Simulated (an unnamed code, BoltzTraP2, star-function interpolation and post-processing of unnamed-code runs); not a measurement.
# Band filling, carrier mass and thermopower of heavily doped n-type boron arsenide

When a semiconductor is doped until its electrons are degenerate, the lowest conduction states are full and absorption must start at a higher photon energy. The size of this shift matters to anyone who reads a carrier density from an optical edge or designs a heavily doped contact. Here it is worked out for zinc-blende BAs, together with the carrier mass and thermopower at the same density. The first attempt below contains an error, which a check exposes and which is then corrected.

## The band and the data

The computed gap is indirect: the valence band peaks at Γ, and the conduction band has six equivalent minima on the lines from Γ to X. The density is a chosen condition, not that of a measured sample. Starting structures of one or more of the runs came from the Crystallography Open Database; cell and atoms were then relaxed with PBE.

| quantity | symbol | value | unit | origin |
| --- | --- | --- | --- | --- |
| temperature | $T$ | 300 | K | chosen condition |
| electron density | $n$ | 1.00×10²¹ | cm⁻³ | chosen condition |
| longitudinal mass of the conduction valley at the point 0.80 of the way from Γ to X | $m_l$ | 1.09 | m₀ | computed [1] |
| transverse mass (twofold) of the conduction valley at the point 0.80 of the way from Γ to X | $m_t$ | 0.216 | m₀ | computed [1] |
| number of equivalent valleys | $g$ | 6 | – | computed [1] |
| non-parabolicity α of E(1 + αE) = ħ²k²/2m, from the computed band at two small steps from the extremum, mean over the light directions | $\alpha$ | 0.35 | 1/eV | computed [1] |

[1] Computed: unnamed code, DFT PBE, scalar-relativistic, plane waves, PAW.

Constants: $k_B$ = 8.6173×10⁻⁵ eV/K; $\hbar^2/2m_0$ = 3.81 eV Å².

Near its minimum each valley is an ellipsoid with one heavy and two light directions. Stretching the axes at constant volume turns it into a sphere with the geometric-mean mass:

$$m_d=(m_l m_t^2)^{1/3}=(1.09\times0.216^2)^{1/3}\,m_0=0.370\,m_0$$

The thermal energy is

$$k_BT=8.6173\times10^{-5}\ \text{eV/K}\times300\ \text{K}=0.02585\ \text{eV}$$

## First attempt at the Fermi level

Per unit volume of crystal, a sphere of radius $k_F$ contains $(4\pi k_F^3/3)/(2\pi)^3=k_F^3/6\pi^2$ allowed wave vectors. Each valley must take $n/g$ electrons. With $1\ \text{cm}^{-3}=10^{-24}\ \text{Å}^{-3}$, this gives

$$k_F=\left(\frac{6\pi^2\times1.00\times10^{21}\times10^{-24}}{6}\right)^{1/3}\text{Å}^{-1}=0.2145\ \text{Å}^{-1}$$

and, for a parabolic band,

$$E_0=\frac{\hbar^2k_F^2}{2m_d}=\frac{3.81\times0.2145^2}{0.370}\ \text{eV}=0.4738\ \text{eV}$$

## The check and the correction

The free-electron relation $n=k_F^3/3\pi^2$ should hold for each valley separately. Summed over six valleys, the radius just found gives

$$\frac{6\times0.2145^3}{3\pi^2}\ \text{Å}^{-3}\approx2.0\times10^{-3}\ \text{Å}^{-3}=2.0\times10^{21}\ \text{cm}^{-3}$$

This is twice the density put in. The first attempt counted wave vectors as if each held one electron, but each holds two, of opposite spin. The sphere therefore needs only half the volume:

$$k_F=\left(\frac{3\pi^2n}{g}\right)^{1/3}=\left(\frac{3\pi^2\times1.00\times10^{21}\times10^{-24}}{6}\right)^{1/3}\text{Å}^{-1}=0.1703\ \text{Å}^{-1}$$

$$E_0=\frac{3.81\times0.1703^2}{0.370}\ \text{eV}=0.2986\ \text{eV}$$

## Parabolic band at 300 K

Keeping the electron number fixed while the Fermi edge softens lowers the chemical potential by $(\pi^2/6)(k_BT)^2g'/g$, where $g(E)$ in this ratio is the density of states. This Sommerfeld term needs $E_F\gg k_BT$, which holds. For a parabola $g'/g=1/2E_0$, so

$$\mu_{par}=0.2986-\frac{\pi^2}{12}\,\frac{0.02585^2}{0.2986}=0.2968\ \text{eV}$$

Mott's formula is $S=(\pi^2/3)(k_B^2T/q)\,d\ln\sigma/dE$, with $q=-e$. At constant relaxation time $\sigma\propto k^3/m(E)$, and the logarithmic slope for a parabola is $3/2E_0$:

$$S_{par}=-\frac{\pi^2}{2}\times86.173\times\frac{0.02585}{0.2986}\ \text{μV/K}=-36.8\ \text{μV/K}$$

## Kane's band

The band flattens away from its edge. Kane's form $E(1+\alpha E)=\hbar^2k^2/2m_d$ allows for this with one parameter. At $k_F$ its right-hand side is $E_0$, so

$$E_F=\frac{\sqrt{1+4\alpha E_0}-1}{2\alpha}=\frac{\sqrt{1+4\times0.35\times0.2986}-1}{2\times0.35}=0.2726\ \text{eV}$$

The factor $1+2\alpha E_F=1.191$ enters everything that follows. The density of states varies as $\sqrt{E(1+\alpha E)}\,(1+2\alpha E)$, hence

$$\frac{g'}{g}=\frac{1.191}{2\times0.2986}+\frac{2\times0.35}{1.191}=2.582\ \text{eV}^{-1}$$

$$\mu_K=0.2726-\frac{\pi^2}{6}\times0.02585^2\times2.582=0.2698\ \text{eV}$$

For the thermopower, $\sigma\propto[E(1+\alpha E)]^{3/2}/(1+2\alpha E)$ gives

$$S_K=-\frac{\pi^2}{3}\times86.173\times0.02585\left(\frac{1.5\times1.191}{0.2986}-\frac{2\times0.35}{1.191}\right)=-39.5\ \text{μV/K}$$

Conduction averages inverse masses, so it needs the harmonic mean. The velocity mass $\hbar k/v$ grows by the Kane factor:

$$m_c(E_F)=\frac{3}{1/1.09+2/0.216}\times1.191\,m_0=0.351\,m_0$$

| step | symbol | value | unit |
| --- | --- | --- | --- |
| thermal energy | $k_BT$ | 0.02585 | eV |
| density-of-states mass of one valley | $m_d$ | 0.370 | m₀ |
| Fermi wave number of the equivalent sphere | $k_F$ | 0.1703 | 1/Å |
| parabolic Fermi energy at T = 0 | $E_0$ | 0.2986 | eV |
| chemical potential inside the band, parabolic, with the Sommerfeld term | $\mu_{par}$ | 0.2968 | eV |
| thermopower by Mott's formula, parabolic | $S_{par}$ | −36.8 | μV/K |
| Fermi energy in Kane's band at T = 0 | $E_F$ | 0.2726 | eV |
| logarithmic slope of the density of states at E_F | $g'/g$ | 2.582 | 1/eV |
| chemical potential inside the band, Kane | $\mu_K$ | 0.2698 | eV |
| thermopower by Mott's formula, Kane | $S_K$ | −39.5 | μV/K |
| conductivity mass at the Fermi level | $m_c(E_F)$ | 0.351 | m₀ |

## Against the full bands

The reference is a Boltzmann calculation at constant relaxation time, using the whole PBE band structure interpolated from a $24\times24\times24$ mesh.

| quantity | model | reference value | unit | model less reference |
| --- | --- | --- | --- | --- |
| chemical potential from the band edge, parabolic | 0.2968 | 0.2646 (a) | eV | +0.0322 (+12.2 %) |
| chemical potential from the band edge, Kane | 0.2698 | 0.2646 (a) | eV | +0.0052 (+2.0 %) |
| conductivity mass ne²τ/σ | 0.351 | 0.370 (b) | m₀ | −0.019 (−5.1 %) |
| thermopower, Kane | −39.5 | −40.4 (a) | μV/K | +0.90 (+2.2 %) |
| thermopower, parabolic | −36.8 | −40.4 (a) | μV/K | +3.6 (+8.9 %) |

(a) Full calculation: unnamed-code runs, post-processed by BoltzTraP2 26.3.1, DFT PBE, scalar-relativistic, plane waves, PAW; rigid bands, constant relaxation time.

(b) Full calculation: star-function interpolation and post-processing of unnamed-code runs, DFT PBE, scalar-relativistic, plane waves, PAW.

Kane's correction cuts the error in the chemical potential from 0.0322 to 0.0052 eV. What remains has a consistent pattern: the estimate puts the level slightly too high and makes the mass and the size of the thermopower slightly too small. A larger $\alpha$ would mend all three. Writing $s=\sqrt{1+4\alpha E_0}=1+2\alpha E_F$, differentiation gives

- $dE_F/d\alpha=-E_F^2/s\approx-0.06\ \text{eV}^2$;
- $d\ln m_c/d\alpha=2E_0/s^2\approx0.4\ \text{eV}$;
- for the bracket in $S_K$, a slope of $1/s+4\alpha E_0/s^3\approx1.1$.

Raising $\alpha$ by $0.1\ \text{eV}^{-1}$ thus lowers the level by about 0.006 eV, raises the mass by about 4 % and strengthens the thermopower by about 2 %. These are close to the three misses, though the thermopower carries little weight here: two interpolations of the same bands differ in it by about 1 μV/K, as much as the miss. The pattern suggests that, on average, the band flattens more on the way to the Fermi surface than $\alpha$ says. That parameter was taken within a few hundredths of an inverse ångström of the minimum, and only along the light directions.

The picture of six separate pockets also reaches its limit at this density. The ellipsoid's long semi-axis is $k_F\sqrt{m_l/m_d}\approx0.29\ \text{Å}^{-1}$, while X lies only about 0.27 Å⁻¹ from the minimum in the relaxed cell, so neighbouring ellipsoids overlap there. In the full bands X lies about 0.26 eV above the minimum, practically at the Fermi level. Along the axis the band does not flatten towards X; it rises slightly more steeply than the parabola with $m_l$. Across the axis it does flatten: starting from X along a diagonal between the two light directions, the lowest band rises several times more slowly than $m_t$ would give. A second conduction band starts at X at nearly the same energy, too high to take more than a very small share of the electrons. The ends of the ellipsoids beyond X hold less than 1 % of their volume, so the overlap itself hardly moves the estimate.

## What the numbers mean for a sample

The Fermi level moves about 0.27 eV into the band, with a conductivity mass near $0.35\,m_0$ and a thermopower near −40 μV/K. Because the gap is indirect, phonon-assisted absorption can start from the valence-band top, and its edge rises by the filling alone, less the many-body narrowing of the gap. That narrowing, band tails and inactive dopants are outside both calculations.

The thermopower is the least transferable result. For $\tau\propto E^r$ a parabolic band gives $S\propto r+3/2$: $r=-1/2$ removes a third of the constant-time value, and $r=3/2$ doubles it. The full bands are more sensitive: with $\tau$ inversely proportional to the density of states, which for a parabola is the case $r=-1/2$, the full calculation keeps only about a third of the constant-time thermopower.

## The limiting input

Against the full bands, the limit is the band's shape away from the minimum, which the single parameter $\alpha$ can only summarise; the slopes above show how strongly the results depend on it. For a real crystal the transverse mass matters as much, since $E_0\propto n^{2/3}g^{-2/3}m_l^{-1/3}m_t^{-2/3}$. PBE usually makes light masses too small, an error the comparison cannot reveal because both sides use the same bands. If $m_t$ were 5 % larger, $E_0$ would fall by about 3 % and the Fermi level by just under 0.01 eV.

Measured cost of this study's runs, whether or not they are used above (PBE, BAs, 2 atoms), all on 2 threads of AMD EPYC 9R45 (Zen 5), shared host:

| program | run | k-mesh | cutoff | dense mesh | runs | wall time |
| --- | --- | --- | --- | --- | --- | --- |
| unnamed code | cell relaxation | 10×10×10 | 420 eV | – | 2 | 1.6 to 1.8 s each |
| unnamed code | SCF, dense-mesh levels and bands, from a saved state | 10×10×10 | 420 eV | 24×24×24 | 1 | 2.2 s |
| unnamed code | SCF and states at listed k-points, from a saved state | 10×10×10 | 420 eV | – | 1 | 0.83 s |
| BoltzTraP2 | BoltzTraP2 interpolation and integration | – | – | 24×24×24 | 1 | 7.9 s |
| unnamed code | relaxation of atoms and states at listed k-points | 8×8×8 | 420 eV | – | 2 | 1.5 s each |
